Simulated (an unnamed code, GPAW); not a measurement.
## NiHS2 (model structure): what the settings do to the optical spectrum

Settings are changed, step by step, from a base run on NiHS2 (model structure). The structure is a model built here, which may or may not match a known phase. The cell is first relaxed with the unnamed code.

Method: DFT, LDA, plane-wave PAW (GPAW data sets), scalar-relativistic, RPA, optical limit, in GPAW 26.7.0.

## Step 1: The starting structure

The cell holds 4 atoms: 1 Ni, 2 S and 1 H. Its edges and angles: a = 3.707 Å, b = 3.707 Å, c = 31.244 Å, α = 90.0°, β = 90.0°, γ = 60.0°. All O replaced by S in a single layer of NiHO2. Vacuum lies along c. The height across the vacuum is the one that the program set for its solve, not the one typed.

Coordinates:

```cif
data_structure
_symmetry_space_group_name_H-M 'P 1'
_symmetry_Int_Tables_number 1
_cell_length_a 3.7071
_cell_length_b 3.7071
_cell_length_c 31.2437
_cell_angle_alpha 90.000
_cell_angle_beta 90.000
_cell_angle_gamma 60.000
_cell_volume 371.85
loop_
_atom_site_label
_atom_site_type_symbol
_atom_site_fract_x
_atom_site_fract_y
_atom_site_fract_z
_atom_site_occupancy
Ni1 Ni 0.66667 0.66667 0.28385 1
S2 S 0.00000 0.00000 0.24435 1
S3 S 0.33333 0.33333 0.32430 1
H4 H 0.33333 0.33333 0.36347 1
```

## Step 2: Relaxation

Spectra hang on bond lengths, so the cell is first brought to its minimum.

This step: DFT, LDA, plane-wave PAW, default files, scalar-relativistic, relaxation (unnamed code).

input.yaml reads:

```yaml
crystal:
  lattice:
    - [3.7071127522, -2.9e-09, 0.0]
    - [1.8535563786, 3.2104538167, 0.0]
    - [0.0, 0.0, 18.99039193]
  atoms:
    - { symbol: Ni, position: [0.6666666667, 0.6666666667, 0.46700323], spin: 1.0 }
    - { symbol: S, position: [0.0, 0.0, 0.4020073] }
    - { symbol: S, position: [0.3333333333, 0.3333333333, 0.53354898] }
    - { symbol: H, position: [0.3333333333, 0.3333333333, 0.5979927] }
  periodic: [true, true, false]
magnetization:
  spin_polarized: true
kpoints:
  mp_grid: { grid: [7, 7, 1] }
scf:
  occupations: { method: fermi_dirac, width: 0.05 }
hamiltonian:
  xc: lda
output:
  forces: true
  stress: true
relax:
  f_tol: 0.02
  max_steps: 50
  cell: {}
```

Run with:

```bash
dft run input.yaml --threads 1 --pin off --max-ram 4096MiB --backend cpu --events-out ev --progress --plain --runs-dir out
```

Numbers of over 12 decimals in the logs are rounded to 6 here.

Log:

```text
[...]
cell:  # Å, volume = 304.4114 Å³
    - [3.354162, -2.61790037368226e-9, 0]
    - [1.677081, 2.904790, 0]
    - [0, 0, 31.243679]
  atoms:
    - { symbol: Ni, position: [0.666667, 0.666667, 0.285681] }
    - { symbol: S, position: [-5.204170427930421e-17, 9.251858539620028e-18, 0.246615] }
    - { symbol: S, position: [0.333333, 0.333333, 0.319586] }
    - { symbol: H, position: [0.333333, 0.333333, 0.364085] }
[key lines of the parts left out:]
SCF converged after 12 iterations
Magnetization: 0.0000 μB (15.5000 up, 15.5000 down)
Free energy (F): -7528.393659 eV
Fermi energy:    -4.461849 eV
P = ½ c Tr σ = -0.0233 N/m
```

Elapsed: 99 s, on 1 thread of Arm Neoverse V1, shared host; peak memory 0.51 GiB.

With the open boundary the program solves in a cell lengthened to 31.2 Å along the normal; volumes below are of that cell.

Step by step:

| step | energy less that of the first step (eV) | largest force component (eV/Å) | volume (Å³) |
| --- | --- | --- | --- |
| 1 | 0.0000 | 6.5896 | 371.85 |
| 2 | -0.8848 | 2.7458 | 355.73 |
| 3 | -1.2472 | 0.7223 | 321.14 |
| 4 | -1.3221 | 0.2808 | 305.04 |
| 5 | -1.3277 | 0.1162 | 305.01 |
| 6 | -1.3281 | 0.0127 | 304.41 |
| 7* | -1.3250 | 0.0112 | 304.41 |

Relaxation steps marked * repeat the geometry before them on a plane-wave basis chosen anew for their cell, so energy and pressure can jump there.

The run keeps the 6 symmetry operations that it works with, so distortions that break them were not tested.

| cell as run | before | after | change |
| --- | --- | --- | --- |
| a (Å) | 3.707 | 3.354 | -9.5 % |
| b (Å) | 3.707 | 3.354 | -9.5 % |

The atoms that moved most (Å, along periodic axes as changes of fractional coordinates times the final cell, across vacuum about the mean position):

| atom | dx | dy | dz | length |
| --- | --- | --- | --- | --- |
| S3 | 0.000 | 0.000 | -0.147 | 0.147 |
| S2 | 0.000 | 0.000 | 0.071 | 0.071 |
| Ni1 | 0.000 | 0.000 | 0.057 | 0.057 |
| H4 | 0.000 | 0.000 | 0.019 | 0.019 |

Final coordinates:

```xyz
4
Lattice="3.3542 0.0000 0.0000 1.6771 2.9048 0.0000 0.0000 0.0000 31.2437" Properties=species:S:1:pos:R:3
Ni    3.3542    1.9365    8.9257
S     0.0000    0.0000    7.7051
S     1.6771    0.9683    9.9851
H     1.6771    0.9683   11.3754
```

The relaxation ends with a largest force component of 0.011 eV/Å. No moment survives the cycle: this start ends non-magnetic.

## Step 3: Ground state

First the ground state: is it a metal or has it a gap?

This step: DFT, LDA, plane-wave PAW (GPAW data sets), scalar-relativistic, ground state (GPAW 26.7.0).

The cell differs from the one that the last finished run ended in (c 31.244 → 18.990 Å).

gs.py reads:

```python
from ase import Atoms
from ase.dft.bandgap import bandgap
from gpaw import GPAW, PW, FermiDirac

atoms = Atoms(['Ni', 'S', 'S', 'H'],
              cell=[[3.354162371586, -0.000000002628, 0.000000000000],
                    [1.677081188069, 2.904789820898, 0.000000000000],
                    [0.000000000000, 0.000000000000, 18.990391930000]],
              scaled_positions=[[0.666666666667, 0.666666666667, 0.467639331400],
                                [1.000000000000, 0.000000000000, 0.403366780600],
                                [0.333333333333, 0.333333333333, 0.523422554900],
                                [0.333333333333, 0.333333333333, 0.596633219400]],
              pbc=[True, True, False])
atoms.set_initial_magnetic_moments([1.0, 0.0, 0.0, 0.0])
atoms.calc = GPAW(mode=PW(450), xc='LDA', kpts={'size': (8, 8, 1), 'gamma': True},
                  occupations=FermiDirac(0.05), maxiter=150, txt='gs.txt')
print('energy (eV)', atoms.get_potential_energy())
print('Fermi level (eV)', atoms.calc.get_fermi_level())
print('valence electrons', atoms.calc.get_number_of_electrons())
print('gap (eV)', bandgap(atoms.calc, output=None)[0])
print('direct gap (eV)', bandgap(atoms.calc, direct=True, output=None)[0])
print('moments', atoms.get_magnetic_moments().round(3).tolist())
atoms.calc.write('gs.gpw')
```

Run with:

```bash
OMP_NUM_THREADS=1 python gs.py
```

Log:

```text
__  _  _
 | _ |_)|_||  |
 |__||  | ||/\| - 26.7.0

Versions:
  Python: 3.12.14
  ASE:    3.29.0
  Numpy:  2.5.5
  Scipy:  1.18.1
  Libxc:  7.0.0

Input parameters:
  mode=PW(ecut=450.000000),
  kpts=MonkhorstPack(size=(8, 8, 1), gamma=True),
  maxiter=150,
  occupations=Occupations(name='fermi-dirac', width=0.05, fixmagmom=False),
  xc=XC(name='LDA')

Diagonalizing LCAO Hamiltonian
Converting LCAO to pw mode

        H
[...]
|          7 |        -6.486 |     1.000 |        -6.486 |     1.000 |
[...]
|         19 |         3.422 |     0.000 |         3.422 |     0.000 |
|         20 |         4.408 |     0.000 |         4.408 |     0.000 |

No gap
No difference between direct/indirect transitions
vacuum-level: 3.197  # V

--- standard output ---
energy (eV) -21.558062
Fermi level (eV) -1.333529
valence electrons 29.0
gap (eV) 0.0
direct gap (eV) 0.0
moments [0.0, 0.0, -0.0, 0.0]
[key lines of the parts left out:]
Converged in 18 steps
Free energy:     -21.571656
dipole moment: (4.785227, -9.662485, 0.208178)  # |e|*Ang
```

This step gave:

```
energy       : -21.56 eV
Fermi energy : -1.334 eV
electrons    : 29
```

There are states at the Fermi level within the smearing, so the occupations stay smeared and the carriers get a Drude term.

## Step 4: Bands for the response

The response needs many more empty bands than the density does.

This step: DFT, LDA, plane-wave PAW (GPAW data sets), scalar-relativistic, bands at fixed density (GPAW 26.7.0).

nscf.py reads:

```python
from ase.dft.bandgap import bandgap
from gpaw import GPAW, FermiDirac

calc = GPAW('gs.gpw').fixed_density(kpts={'size': (24, 24, 1), 'gamma': True}, nbands=59, convergence={'bands': 53},
                                    occupations=FermiDirac(0.05), txt='nscf.txt')
print('gap (eV)', bandgap(calc, output=None)[0])
print('direct gap (eV)', bandgap(calc, direct=True, output=None)[0])
print('top band over the Fermi level (eV)', min(calc.get_eigenvalues(kpt=k)[52] for k in range(len(calc.get_ibz_k_points()))) - calc.get_fermi_level())
calc.write('full.gpw', mode='all')
```

Run with:

```bash
OMP_NUM_THREADS=1 python nscf.py
```

Log:

```text
Diagonalizing LCAO Hamiltonian
Converting LCAO to pw mode
convergence criteria:
- Maximum integral of absolute [eigenst]ate change: 4e-08 eV^2 / valence electron
maximum number of iterations: 150

SCF iterations
|iter     |      energy | eigst |  dens |  magmom |
|iter:   1||             | +3.51 |       |  +0.0000|
|iter:   2||             | +2.31 |       |  +0.0000|
|iter:   3||             | +1.57 |       |  +0.0000|
[...]
|iter:  15||             | -6.77 |       |  +0.0000|
|iter:  16||             | -7.16 |       |  +0.0000|
|iter:  17||             | -7.47c|       |  +0.0000|
SCF steps: 17
  __  _  _
 | _ |_)|_||  |
 |__||  | ||/\| - 26.7.0

Versions:
  Python: 3.12.14
  ASE:    3.29.0
  Numpy:  2.5.5
  Scipy:  1.18.1
  Libxc:  7.0.0

Input parameters:
  mode=PW(ecut=450.000000),
  convergence={'bands': 53},
  gpts=array([18, 18, 96]),
  kpts=MonkhorstPack(size=(24, 24, 1), gamma=True),
  maxiter=150,
  nbands=59,
  occupations=Occupations(name='fermi-dirac', width=0.05, fixmagmom=False),
  parallel={},
  xc=XC(name='LDA')

--- standard output ---
gap (eV) 0.0
direct gap (eV) 0.0
top band over the Fermi level (eV) 19.353398
```

## Step 5: Dielectric function, RPA

Local fields let the induced charge screen the field inside the cell, which as a rule lowers ε, most along directions where the density is uneven.

This step: DFT, LDA, plane-wave PAW (GPAW data sets), scalar-relativistic, RPA, optical limit (GPAW 26.7.0).

df.py reads:

```python
from gpaw.response.df import DielectricFunction

df = DielectricFunction('full.gpw', frequencies={'type': 'nonlinear', 'domega0': 0.03, 'omega2': 8},
                        ecut=80,
                        eta=0.1,
                        nbands=53,
                        truncation='2D',
                        rate=0.03,
                        txt='df.txt')
for direction in ['x', 'z']:
    df.get_polarizability(xc='RPA', direction=direction, filename=f'df_{direction}.csv')
```

Run with:

```bash
OMP_NUM_THREADS=1 python df.py
```

Log:

```text
Using integrator: PointIntegrator
NonLinearFrequencyDescriptor(from 0.000 to 87.150 eV, 528 points)
Nonperiodic BCs:  [False False  True]
Using integrator: PointIntegrator
NonLinearFrequencyDescriptor(from 0.000 to 87.150 eV, 528 points)
Nonperiodic BCs:  [False False  True]
Using integrator: PointIntegrator

Calculating chi0 body with:
    Ground state adapter containing:
    Number of spins: 2
    Number of kpoints: 576
    Number of irreducible kpoints: 61
    Number of completely occupied states: 14
    Number of partially occupied states: 16

[...]
Integral kind: spectral function wings

Calculating drude chi0 with:
    Number of frequency points:528
    Plasma frequency decay rate: 0.03 eV

    Ground state adapter containing:
    Number of spins: 2
    Number of kpoints: 576
    Number of irreducible kpoints: 61
    Number of completely occupied states: 14
    Number of partially occupied states: 16

Symmetries of q_c:
    Direct symmetries (Uq -> q): 6
    Indirect symmetries (TUq -> q): 6
In total 12 allowed symmetries.

61 groups of equivalent kpoints. 89.409722% reduction.

Integral kind: intraband
Plasma frequency:
[[2.22-0.j 0.  +0.j 0.  +0.j]
 [0.  +0.j 2.22-0.j 0.  +0.j]
 [0.  +0.j 0.  +0.j 0.1 +0.j]]
```

Read-outs, printed or worked out from the files:

| Item | Value |
| --- | --- |
| strongest absorbance peak | 7.972 eV |
| peak absorbance | 11.42 % |

The absorbance of the free sheet, E ∥ x has structure finer than the step of the table below, so its rows give means over 0.5 eV, whole bins alone (the curve runs from 0.305 to 15.0 eV). Peaks (eV: height): 0.49: 9.76, 1.56: 5.78, 2.21: 7.07, 3.59: 6.63, 6.33: 7.45, 7.97: 11.4, 11.10: 9.90.

Absorbance of the free sheet, E ∥ x against photon energy; means over each step:

| photon energy (eV) | absorbance of the free sheet, E ∥ x (%) |
| --- | --- |
| 1.0 | 2.68 |
| 1.5 | 4.71 |
| 2.0 | 5.41 |
| 2.5 | 5.76 |
| 3.0 | 5.53 |
| 3.5 | 6.17 |
| 4.0 | 4.62 |
| 4.5 | 3.44 |
| 5.0 | 4.04 |
| 5.5 | 5.14 |
| 6.0 | 5.63 |
| 6.5 | 6.47 |
| 7.0 | 5.70 |
| 7.5 | 7.30 |
| 8.0 | 10.7 |
| 8.5 | 8.43 |
| 9.0 | 8.00 |
| 9.5 | 8.49 |
| 10.0 | 8.62 |
| 10.5 | 8.63 |
| 11.0 | 9.19 |
| 11.5 | 9.19 |
| 12.0 | 7.80 |
| 12.5 | 7.69 |
| 13.0 | 6.46 |
| 13.5 | 6.27 |
| 14.0 | 6.16 |
| 14.5 | 5.51 |

## Step 6: Carrier damping, 0.01 eV

The Drude term's damping is changed.

Edit df.py of step 5 so:

```diff
@@ -7,5 +7,5 @@
                         truncation='2D',
-                        rate=0.03,
+                        rate=0.01,
                         txt='df.txt')
-for direction in ['x', 'z']:
+for direction in ['x']:
     df.get_polarizability(xc='RPA', direction=direction, filename=f'df_{direction}.csv')
```

Run with:

```bash
OMP_NUM_THREADS=1 python df.py
```

Log:

```text
Using integrator: PointIntegrator
NonLinearFrequencyDescriptor(from 0.000 to 87.150 eV, 528 points)
Nonperiodic BCs:  [False False  True]
Using integrator: PointIntegrator
NonLinearFrequencyDescriptor(from 0.000 to 87.150 eV, 528 points)
Nonperiodic BCs:  [False False  True]
Using integrator: PointIntegrator

Calculating chi0 body with:
    Ground state adapter containing:
    Number of spins: 2
    Number of kpoints: 576
    Number of irreducible kpoints: 61
    Number of completely occupied states: 14
    Number of partially occupied states: 16

[...]
Integral kind: spectral function wings

Calculating drude chi0 with:
    Number of frequency points:528
    Plasma frequency decay rate: 0.01 eV

    Ground state adapter containing:
    Number of spins: 2
    Number of kpoints: 576
    Number of irreducible kpoints: 61
    Number of completely occupied states: 14
    Number of partially occupied states: 16

Symmetries of q_c:
    Direct symmetries (Uq -> q): 6
    Indirect symmetries (TUq -> q): 6
In total 12 allowed symmetries.

61 groups of equivalent kpoints. 89.409722% reduction.

Integral kind: intraband
Plasma frequency:
[[2.22-0.j 0.  +0.j 0.  +0.j]
 [0.  +0.j 2.22-0.j 0.  +0.j]
 [0.  +0.j 0.  +0.j 0.1 +0.j]]
```

The absorbance of the free sheet has structure finer than the step of the table below, so its rows give means over 0.5 eV, whole bins alone (the curve runs from 0.305 to 15.0 eV). Peaks (eV: height): base run 0.49: 9.76, 1.56: 5.78, 2.21: 7.07, 3.59: 6.63, 6.33: 7.45, 7.97: 11.4, 11.10: 9.90; carrier damping, 0.01 eV 0.49: 9.13, 1.56: 5.71, 2.21: 7.04, 3.59: 6.61, 6.33: 7.44, 7.97: 11.4, 11.10: 9.90.

The runs together. Absorbance of the free sheet against photon energy; means over each step:

| photon energy (eV) | base run (%) | carrier damping, 0.01 eV (%) |
| --- | --- | --- |
| 1.0 | 2.68 | 2.49 |
| 1.5 | 4.71 | 4.63 |
| 2.0 | 5.41 | 5.37 |
| 2.5 | 5.76 | 5.73 |
| 3.0 | 5.53 | 5.51 |
| 3.5 | 6.17 | 6.16 |
| 4.0 | 4.62 | 4.61 |
| 4.5 | 3.44 | 3.43 |
| 5.0 | 4.04 | 4.03 |
| 5.5 | 5.14 | 5.13 |
| 6.0 | 5.63 | 5.63 |
| 6.5 | 6.47 | 6.46 |
| 7.0 | 5.70 | 5.70 |
| 7.5 | 7.30 | 7.30 |
| 8.0 | 10.7 | 10.6 |
| 8.5 | 8.43 | 8.42 |
| 9.0 | 8.00 | 8.00 |
| 9.5 | 8.49 | 8.49 |
| 10.0 | 8.62 | 8.62 |
| 10.5 | 8.63 | 8.63 |
| 11.0 | 9.19 | 9.18 |
| 11.5 | 9.19 | 9.18 |
| 12.0 | 7.80 | 7.80 |
| 12.5 | 7.69 | 7.69 |
| 13.0 | 6.46 | 6.46 |
| 13.5 | 6.27 | 6.26 |
| 14.0 | 6.16 | 6.16 |
| 14.5 | 5.51 | 5.51 |

The strongest peak stays at 7.97 eV.

[end of part 1 of 2]

[Machine, clock and banner lines and Python warnings are left out of the logs.]

[Logs are printed without paths, hosts, clocks, repeated set-up lines and the standing remarks that a program may print on its own settings, such as how far it seeks lower states.]

[Hosts, paths, dates, database ids (printed as entryN), source tags and the programs' standing remarks are cut or masked in the printed files.]
